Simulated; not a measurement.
# Cl_O-B_Sn in SnO2 (P4_2/mnm): charge-transition levels and formation energies

Aim: at which Fermi levels does Cl_O-B_Sn in SnO2 (P4_2/mnm) change its charge? The model is a cell of 72 host atoms with 1 O and 1 Sn taken out and 1 Cl and 1 B put in.

Main program and level: unnamed code; place-levels on r2SCAN runs: charge-transition levels and formation energies with image-charge correction and potential alignment at the atomic sites; PAW set soft_1.

Experimental background.

“Study on the Photocatalytic Properties of Flower-Shaped SnO2” (2022, pmc:9565917) quotes from earlier work for SnO2, rutile (bulk crystal): band gap (experimental gap quoted from earlier work) 3.6 eV [literature value quoted in passing in the paper's theory part; sample, method and …].

## 1. Set-up

The cell holds 72 atoms: 23 Sn, 47 O, 1 B and 1 Cl. Its edges and angles: a = 9.516 Å, b = 9.516 Å, c = 9.602 Å, α = 90.0°, β = 90.0°, γ = 90.0°. It derives from SnO2 (space group P4_2/mnm). Nearest the centre at fractional (0.326, 0.674, 0.500): B25 at 1.03 Å, Cl28 at 1.03 Å, O30 at 2.31 Å, O29 at 2.31 Å, O35 at 2.31 Å, O36 at 2.31 Å, Sn62 at 2.83 Å, Sn68 at 2.83 Å.

The host's dielectric constants go in as inputs: (4.60, 4.60, 4.91) for the electrons alone, (13.48, 13.48, 10.42) with the ions, from a response run on this crystal (DFPT, PBEsol) at that run's own cell.

The cell's shortest repeat is 9.5 Å.

## 2. The runs of each charge state

Levels follow from differences of total energies between charge states, each relaxed by itself.

Random displacements of about 0.05 Å break the site symmetry at the start, so that the relaxation can reach a distorted minimum if there is one. Forces are taken at one point at (¼, ¼, ¼). The cell holds 1 electron more than the neutral one, with a uniform background that keeps it neutral on the whole. The electron count is odd, so at least one spin is unpaired; this run locks the moment at 1 μB.

The sampling was tested on the host first: at the k-points planned (1x1x1 shifted 0.25 0.25 0.25) its energy lies 0.000 eV an atom from the dense-mesh value, under the bound of 0.02 eV set for this test; that bounds the host's error, not the defect's.

One of the inputs; charge, spin and start change from state to state.

qm1_M1.relax/input.yaml reads:

```yaml
crystal:
  lattice:
    - [9.51550307, 0.0, 0.0]
    - [0.0, 9.51550307, 0.0]
    - [0.0, 0.0, 9.60204439]
  atoms:
    - { symbol: Sn, position: [0.25, 0.25, 0.16666667] }
    - { symbol: Sn, position: [0.0, 0.0, 0.0] }
[... 6 atom lines left out ...]
    - { symbol: O, position: [0.09702862, 0.40297138, 0.5] }
[... 2 atom lines left out ...]
    - { symbol: O, position: [0.34702862, 0.34702862, 0.33333333] }
[... 5 atom lines left out ...]
    - { symbol: O, position: [0.34702862, 0.34702862, 0.66666667] }
    - { symbol: Sn, position: [0.25, 0.75, 0.16666667] }
[... 2 atom lines left out ...]
    - { symbol: O, position: [0.40297138, 0.59702862, 0.16666667] }
[... 2 atom lines left out ...]
    - { symbol: B, position: [0.25, 0.75, 0.5] }
[... 1 atom line left out ...]
    - { symbol: O, position: [0.09702862, 0.90297138, 0.5] }
    - { symbol: Cl, position: [0.40297138, 0.59702862, 0.5] }
    - { symbol: O, position: [0.15297138, 0.65297138, 0.33333333] }
    - { symbol: O, position: [0.34702862, 0.84702862, 0.33333333] }
    - { symbol: Sn, position: [0.25, 0.75, 0.83333333] }
[... 2 atom lines left out ...]
    - { symbol: O, position: [0.40297138, 0.59702862, 0.83333333] }
    - { symbol: O, position: [0.15297138, 0.65297138, 0.66666667] }
    - { symbol: O, position: [0.34702862, 0.84702862, 0.66666667] }
[... 8 atom lines left out ...]
    - { symbol: O, position: [0.59702862, 0.40297138, 0.5] }
[... 16 atom lines left out ...]
    - { symbol: Sn, position: [0.5, 0.5, 0.33333333] }
    - { symbol: O, position: [0.59702862, 0.90297138, 0.5] }
[... 1 atom line left out ...]
    - { symbol: O, position: [0.65297138, 0.65297138, 0.33333333] }
[... 2 atom lines left out ...]
    - { symbol: Sn, position: [0.5, 0.5, 0.66666667] }
[... 2 atom lines left out ...]
    - { symbol: O, position: [0.65297138, 0.65297138, 0.66666667] }
    - { symbol: O, position: [0.84702862, 0.84702862, 0.66666667] }
  host:
    repeats: [2, 2, 3]
    atoms:
      - { symbol: Sn, position: [0.5, 0.5, 0.5] }
      - { symbol: Sn, position: [0.0, 0.0, 0.0] }
      - { symbol: O, position: [0.19405723, 0.80594277, 0.5] }
      - { symbol: O, position: [0.80594277, 0.19405723, 0.5] }
      - { symbol: O, position: [0.30594277, 0.30594277, 0.0] }
      - { symbol: O, position: [0.69405723, 0.69405723, 0.0] }
total_charge: -1
basis:
  ecutwfc: 500
  xc_grid: 2
hamiltonian:
  xc: r2scan
  pseudopotentials: { kind: paw, paw: { folder: soft_1 } }
kpoints:
  mp_grid: { grid: [1, 1, 1], shift: [0.25, 0.25, 0.25] }
magnetization:
  spin_polarized: true
  initial_magnetization: 1
  spin_locking: { lock_magnetization: hard }
scf:
  occupations: { method: fixed }
  max_iter: 80
output:
  forces: true
  charged_corrections:
    epsilon: [4.6, 4.6, 4.91]
    static_epsilon: [13.48, 13.48, 10.42]
    defect_position: [0.326486, 0.673514, 0.5]
relax:
  f_tol: 0.02
  max_steps: 80
  random_displacement: { amplitude: 0.05, seed: 9149 }
checkpoint:
  write: "../qm1_M1.relax.run"
  compress: false
  write_wavefunctions: true
  write_every: 100000
```

Launch:

```bash
dft run input.yaml --threads 4 --pin off --max-ram 15073MiB --backend cpu --events-out ev --progress --plain --runs-dir out
```

The relaxed structure is kept and the sampling changed to a 2×2×2 shifted mesh.

The run of this state that the levels use, under r2SCAN:

qm1_M1.point/input.yaml reads:

```yaml
crystal:
  checkpoint: "../qm1_M1.relax.run"
  host: checkpoint
total_charge: -1
basis:
  ecutwfc: 500
  xc_grid: 2
hamiltonian:
  xc: r2scan
  pseudopotentials: { kind: paw, paw: { folder: soft_1 } }
kpoints:
  mp_grid: { grid: [2, 2, 2], shift: [0.5, 0.5, 0.5] }
magnetization:
  spin_polarized: true
  initial_magnetization: 1
  spin_locking: { lock_magnetization: hard }
scf:
  occupations: { method: fermi_dirac, width: 0.01 }
  max_iter: 80
output:
  forces: true
  eigenvalues: true
  charged_corrections:
    epsilon: [4.6, 4.6, 4.91]
    static_epsilon: [13.48, 13.48, 10.42]
    defect_position: [0.326486, 0.673514, 0.5]
  eigenstates: { localisation: true }
  populations: true
  efg: {}
  band_densities: [{ bands: [v1, v1] }, { bands: [c1, c1] }]
  write_density: true
  write_potential: true
  volumetric_format: npy
  elf: true
checkpoint:
  read: "../qm1_M1.relax.run"
  write: "../qm1_M1.point.run"
  compress: false
  write_wavefunctions: false
  write_every: 100000
```

Relaxations under r2SCAN at one point at (¼, ¼, ¼); times on 4 threads of Arm Neoverse V2, shared host:

| charge | moment (μB) | occupations | outcome | steps | largest displacement against the far atoms (Å) | time |
| --- | --- | --- | --- | --- | --- | --- |
| −1 | 1 | fixed | converged | 14 | 1.25 | 14 min |
| 0 | 0 | fixed | converged | 12 | 1.20 | 5.5 min |
| +1 | 1 | fixed | converged | 17 | 1.21 | 21 min |

Single points under r2SCAN at a 2×2×2 shifted mesh; times on 4 threads of Arm Neoverse V2, shared host:

| charge | moment (μB) | occupations | outcome | time |
| --- | --- | --- | --- | --- |
| −1 | 1 | fermi-dirac | converged | 7.4 min |
| 0 | 0 | fermi-dirac | converged | 2.7 min |
| +1 | 1 | fermi-dirac | converged | 7.3 min |

Distances (Å) from the ideal centre to the nearest atoms after relaxation with r2SCAN:

| charge | moment (μB) | 1. | 2. | 3. | 4. | 5. | 6. |
| --- | --- | --- | --- | --- | --- | --- | --- |
| −1 | 1 | Cl 0.75 | B 2.04 | O 2.25 | O 2.25 | O 2.46 | O 2.46 |
| 0 | 0 | Cl 0.72 | B 2.00 | O 2.33 | O 2.34 | O 2.44 | O 2.44 |
| +1 | 1 | Cl 0.70 | B 2.01 | O 2.32 | O 2.32 | O 2.44 | O 2.50 |

## 3. place-levels, r2SCAN

A charged cell interacts with its images and the background, and its potential has another zero than the host's. place-levels removes the first by a point-charge model, screened by the static dielectric constant since the ions have relaxed around the charge, and the second by comparing potentials at atoms far from the defect.

The host is a run of the defect-free crystal in the same cutoffs, grids and k-points, so that basis and sampling errors cancel in part in the differences. The host is run in a cell of 6 atoms on a matching mesh. Its band edges are searched through the zone by a band path, so the gap is smaller than, or equal to, that on the mesh. Chemical potentials are energies per atom of O (O2 molecule), Cl (Cl2 molecule), Sn (alpha-Sn (diamond)) and B (alpha-rhombohedral (B12)), run with the same functional and cutoff.

levels.point.yaml reads:

```yaml
host:
  run: host.point.run
states: [qm1_M1.point.run, q0.point.run, qp1_M1.point.run]
geometry_from:
  qm1_M1.point.run: qm1_M1.relax.run
  q0.point.run: q0.relax.run
  qp1_M1.point.run: qp1_M1.relax.run
  host.point.run: host.relax.run
chemical_potentials:
  O:
    energy: -565.989614
    dataset: <sha256 of the dataset>
  Cl:
    energy: -1083.515636
    dataset: "<sha256 of the dataset>"
  Sn:
    energy: -6038.703821
    dataset: <sha256 of the dataset>
  B:
    energy: -156.554104
    dataset: <sha256 of the dataset>
epsilon: [4.6, 4.6, 4.91]
static_epsilon: [13.48, 13.48, 10.42]
vertical:
  - { from: qm1_M1.point.run, to: qm1_M1.point_neutral.run }
  - { from: qp1_M1.point.run, to: qp1_M1.point_neutral.run }
```

Launch:

```bash
dft place-levels levels.point.yaml -- --threads 4 --pin off --max-ram 15073MiB
```

Numbers of over 12 decimals in the logs are rounded to 6 here.

Output:

```text
[... repeated set-up lines and file paths are left out, and long positions are rounded to six places ...]
(+1/0) 0.366 eV above the valence edge, 1.429 eV under the conduction edge
(0/-1) 1.795 eV above the valence edge (+2.679 eV without the band-filling correction), 0.000 eV under the conduction edge
formation energy of charge +1: +2.786 eV with the Fermi level at the valence edge
formation energy of charge 0: +3.152 eV with the Fermi level at the valence edge
formation energy of charge -1: +4.947 eV with the Fermi level at the valence edge
vertical -1 to 0: no energy, since no alignment is typed
  the change from vertical[0].from (qm1_M1.point.run) to vertical[0].to (qm1_M1.point_neutral.run): by its potential at epsilon [4.6, 4.6, 4.91] it stands at 0.544 0.968 0.004, with an rms radius of about 6.2 Å (3.5 3.4 3.8 Å across the planes of the cell's [...]
vertical +1 to 0: no energy, since no alignment is typed
  the change from vertical[1].from (qp1_M1.point.run) to vertical[1].to (qp1_M1.point_neutral.run): by its potential at epsilon [4.6, 4.6, 4.91] it stands at 0.359 0.868 0.304, with an rms radius of about 0.7 Å (0.0 0.7 0.0 Å across the planes of the cell's [...]
  edges by r2scan, gap 1.795 eV; the host is sampled to repeats of 26.91 Å
  the defect's cells are sampled to repeats of 26.91 Å, like sampling
  charge +1: -166872.3413 eV with its correction of -0.095 eV, at epsilon [13.48, 13.48, 10.42], aligned at sites: -0.2664 eV, mean over 36 atomic sites at or beyond 4.76 Å from the defect at [0.3265, 0.6735, 0.5000], with +0.005886 for the charge's moments [...]
  charge 0: +0.000 eV for its dipole among its images, +0.018 omitted
  charge -1: -166851.4289 eV with its correction of +0.523 eV, at epsilon [13.48, 13.48, 10.42], aligned at sites: -0.1409 eV, mean over 36 atomic sites at or beyond 4.76 Å from the defect at [0.3265, 0.6735, 0.5000], with +0.000408 for the charge's moments [...]
  of states[2] (qp1_M1.point.run): its displacements don't fall off away from the defect: farther atoms stand 0.041 Å off the host's places. [...]
  of states[1] (q0.point.run): its displacements don't fall off away from the defect: farther atoms stand 0.026 Å off the host's places. [...]
  of states[0] (qm1_M1.point.run): how wide its charge is, is not read beside other atoms or cores, and a band state would take no correction. [...]
  of vertical[0].from (qm1_M1.point.run): its displacements don't fall off away from the defect: farther atoms stand 0.034 Å off the host's places. [...]
  of vertical[0].to (qm1_M1.point_neutral.run): its displacements don't fall off away from the defect: farther atoms stand 0.034 Å off the host's places. [...]
  of vertical[1].from (qp1_M1.point.run): its displacements don't fall off away from the defect: farther atoms stand 0.041 Å off the host's places. [...]
  of vertical[1].to (qp1_M1.point_neutral.run): its displacements don't fall off away from the defect: farther atoms stand 0.041 Å off the host's places. [...]
```

Elapsed: 0.31 s, on 4 threads of Arm Neoverse V2, shared host.

Levels between the charges placed, in eV above the valence top:

```csv
,gap (eV),(+1/0),(0/−1)
r2SCAN,1.80,0.37,1.80
```

Corrections by state:

```csv
charge,moment (μB),image terms and alignment (eV),band filling (eV),ε used,"over the lowest of its charge, as the program ranks them, band filling apart (eV)"
+1,1.0,-0.095,-,"principal values (10.42, 13.48, 13.48)",0.000
0,0.0,0.000,-,-,0.000
−1,1.0,0.523,-0.884,"principal values (10.42, 13.48, 13.48)",0.000
```

The charged structures listed were also run neutral, and place-levels reads from each pair, by the potential or the spins, how wide the charge is by which they differ; that can be the carrier of either run.

| charge | rms radius (Å) | spread where it is widest against the cell (Å) | wide from (Å) | reading |
| --- | --- | --- | --- | --- |
| +1 | 0.7 | 0.69 | 1.65 | narrow |
| −1 | 6.2 | 3.77 | 1.66 | wide |

The neutral runs of these pairs need not share the spin of the lowest neutral state, and very wide values only mean spread over the cell.

From the program's caveats on the states, each cut to its opening words:

- charge +1 (1 μB): its displacements don't fall off away from the defect: farther atoms stand 0.041 Å off the host's places
- charge +1 (1 μB), −1 (1 μB): flagged: stability check not made
- charge 0: its displacements don't fall off away from the defect: farther atoms stand 0.026 Å off the host's places
- charge −1 (1 μB): how wide its charge is, is not read beside other atoms or cores, and a band state would take no correction
- charge −1 (1 μB): a band-filling correction moves a carrier to the host's band edge, which changes its energy by -0.884 eV
- charge −1 (1 μB): the far atoms show a dipole or second moment of the defect's charge, for which the correction takes or leaves out 0.209 eV: further moments aren't read, and [...]
- charge −1 (1 μB): its displacements don't fall off away from the defect: farther atoms stand 0.034 Å off the host's places

The host's formation energy from the elements is -1.867 eV per atom; it sets how far the chemical potentials can move.

Limit set by the element alone; other compounds of these elements are not counted. Chemical potentials from the elements' reference states: O 0.00 eV, Sn -5.60 eV, Cl 0.00 eV, B 0.00 eV. Formation energies (O-rich), with the Fermi level at the valence top and at the conduction bottom (gap 1.80 eV):

```csv
charge,at valence top (eV),at conduction bottom (eV),correction included (eV)
+1,-2.82,-1.02,-0.09
0,-2.45,-2.45,0.00
−1,-0.65,-2.45,-0.36
```

Fermi level (eV), lowest formation energy (eV) and a bar from the least value:
```
     0.00      -2.82 
     0.16      -2.65 #############
     0.33      -2.49 ###########################
     0.49      -2.45 ##############################
     0.65      -2.45 ##############################
     0.82      -2.45 ##############################
     0.98      -2.45 ##############################
     1.14      -2.45 ##############################
     1.31      -2.45 ##############################
     1.47      -2.45 ##############################
     1.63      -2.45 ##############################
     1.80      -2.45 ##############################
```

Limit set by the element alone; other compounds of these elements are not counted. Chemical potentials from the elements' reference states: Sn 0.00 eV, O -2.80 eV, Cl 0.00 eV, B 0.00 eV. Formation energies (Sn-rich), with the Fermi level at the valence top and at the conduction bottom (gap 1.80 eV):

| charge | at valence top (eV) | at conduction bottom (eV) | correction included (eV) |
| --- | --- | --- | --- |
| +1 | -0.01 | 1.78 | -0.09 |
| 0 | 0.35 | 0.35 | 0.00 |
| −1 | 2.15 | 0.35 | -0.36 |

(Fermi level (eV), lowest formation energy (eV)): (0.00, -0.01), (0.16, 0.15), (0.33, 0.31), (0.49, 0.35), (0.65, 0.35), (0.82, 0.35), (0.98, 0.35), (1.14, 0.35), (1.31, 0.35), (1.47, 0.35), (1.63, 0.35), (1.80, 0.35)

## 4. The same at the relaxations' own k-points

The relaxations' own energies give the levels at their sampling, for comparison.

levels.relax_mesh.yaml reads:

```yaml
host:
  run: host.relax.run
states: [qm1_M1.relax.run, q0.relax.run, qp1_M1.relax.run]
chemical_potentials:
  O:
    energy: -565.989614
    dataset: <sha256 of the dataset>
  Cl:
    energy: -1083.515636
    dataset: "<sha256 of the dataset>"
  Sn:
    energy: -6038.703821
    dataset: <sha256 of the dataset>
  B:
    energy: -156.554104
    dataset: <sha256 of the dataset>
```

Launch:

```bash
dft place-levels levels.relax_mesh.yaml -- --threads 4 --pin off --max-ram 15073MiB
```

Output:

```text
(+1/0) 0.373 eV above the valence edge, 1.422 eV under the conduction edge
[...]
formation energy of charge +1: +2.782 eV with the Fermi level at the valence edge
formation energy of charge 0: +3.155 eV with the Fermi level at the valence edge
formation energy of charge -1: +4.951 eV with the Fermi level at the valence edge
  edges by r2scan, gap 1.795 eV; the host is sampled to repeats of 13.46 Å
[... the lines on each state left out ...]
```

Elapsed: 0.1 s, on 4 threads.

Levels between neighbouring charges, in eV above the valence top:

```
                        gap (eV)  (+1/0)  (0/−1)
one point at (¼, ¼, ¼)      1.80    0.37    1.80
  a 2×2×2 shifted mesh      1.80    0.37    1.80
```

Going from one point at (¼, ¼, ¼) to a 2×2×2 shifted mesh moves the levels that carry no band-filling term by up to 0.01 eV and formation energies against the elements by up to 0.00 eV; band-filling terms, which differ between samplings, are in these energies.

## 5. What came out

| Property | Result |
| --- | --- |
| gap of the host | 1.80 eV (r2SCAN) |
| level (plus 1/0) | 0.37 eV above the valence top |
| level (0/minus 1) | 1.80 eV above the valence top, at the conduction bottom (2.68 eV above the valence top without the band-filling term) |
| lowest of the charges placed, just above the valence top (0.02 eV) | +1 |
| lowest of the charges placed, just below the conduction bottom (0.02 eV) | 0 |
| lowest formation energy at mid-gap of the charges run, O-rich | -2.45 eV |
| lowest formation energy at mid-gap of the charges run, Sn-rich | 0.35 eV |
| standing of these levels | doubtful, see below |

In words: Of the charges placed (−1, 0 and +1), the lowest changes at 0.37 eV (+1/0) above the valence top, in a gap of 1.80 eV. A neutral run at a charged structure lies 0.48 eV below the neutral state placed. Unless it holds a band carrier, charge 0 isn't at its lowest here, and with that energy the steps would read (+1/0) -0.12 eV and (0/−1) 2.28 eV, which can change which charges are lowest. Charges above +1 were not placed, so these runs say nothing of levels that involve them. States placed: +1 at 1 μB; 0 at 0 μB; −1 at 1 μB. Other spin states or structures, where not listed, weren't placed. The program finds carriers beyond a band edge of the host and adds a band-filling term at charge −1 (-0.88 eV); steps to such a charge show no bound level, and a defect level inside a band would be read the same way. Cl and B is taken at its element; compounds, which aren't counted here, bound the chemical potentials and would shift these formation energies. The lowest formation energy (O-rich) is negative across the gap, so the defect would form by itself: these chemical potentials lie beyond what competing compounds allow, or the host is unstable against it. Going from one point at (¼, ¼, ¼) to a 2×2×2 shifted mesh moves the levels that carry no band-filling term by up to 0.01 eV and formation energies against the elements by up to 0.00 eV; band-filling terms, which differ between samplings, are in these energies. Limits: r2SCAN makes the gap too small and tends to spread out bound carriers; where a gas molecule sets a chemical potential or the host's formation energy, its binding is uncorrected; spin–orbit coupling, which can matter with heavy atoms, is left out.

Comparison with the measured values:

```
                             quantity  measured           r2SCAN
band gap (least gap of the host) (eV)       3.6  1.80 (-1.80 eV)
```

Measured values from pmc:9565917 (2022).

**Verdict.** The band gap is off by -1.80 eV. Local and semilocal functionals usually give gaps below the measured ones. Spin-orbit coupling, left out here, can change the gap with such heavy elements. Zero-point and thermal motion shift the measured gap.

[Logs are printed without paths, hosts, clocks, repeated set-up lines and the standing remarks that a program may print on its own settings, such as how far it seeks lower states.]

[Hosts, paths, dates, database ids (printed as entryN), source tags and the programs' standing remarks are cut or masked in the printed files.]

[Where a table of states has a column of steps, it counts the stored structures, which are thinned; the runs took as many ionic steps or more.]

[A defect's name tells the site on which it was built; relaxed atoms can leave that site.]

[For some hosts the program warned that the k-mesh of the response run may be too coarse for force constants and the static dielectric constant; such warnings are not shown here.]
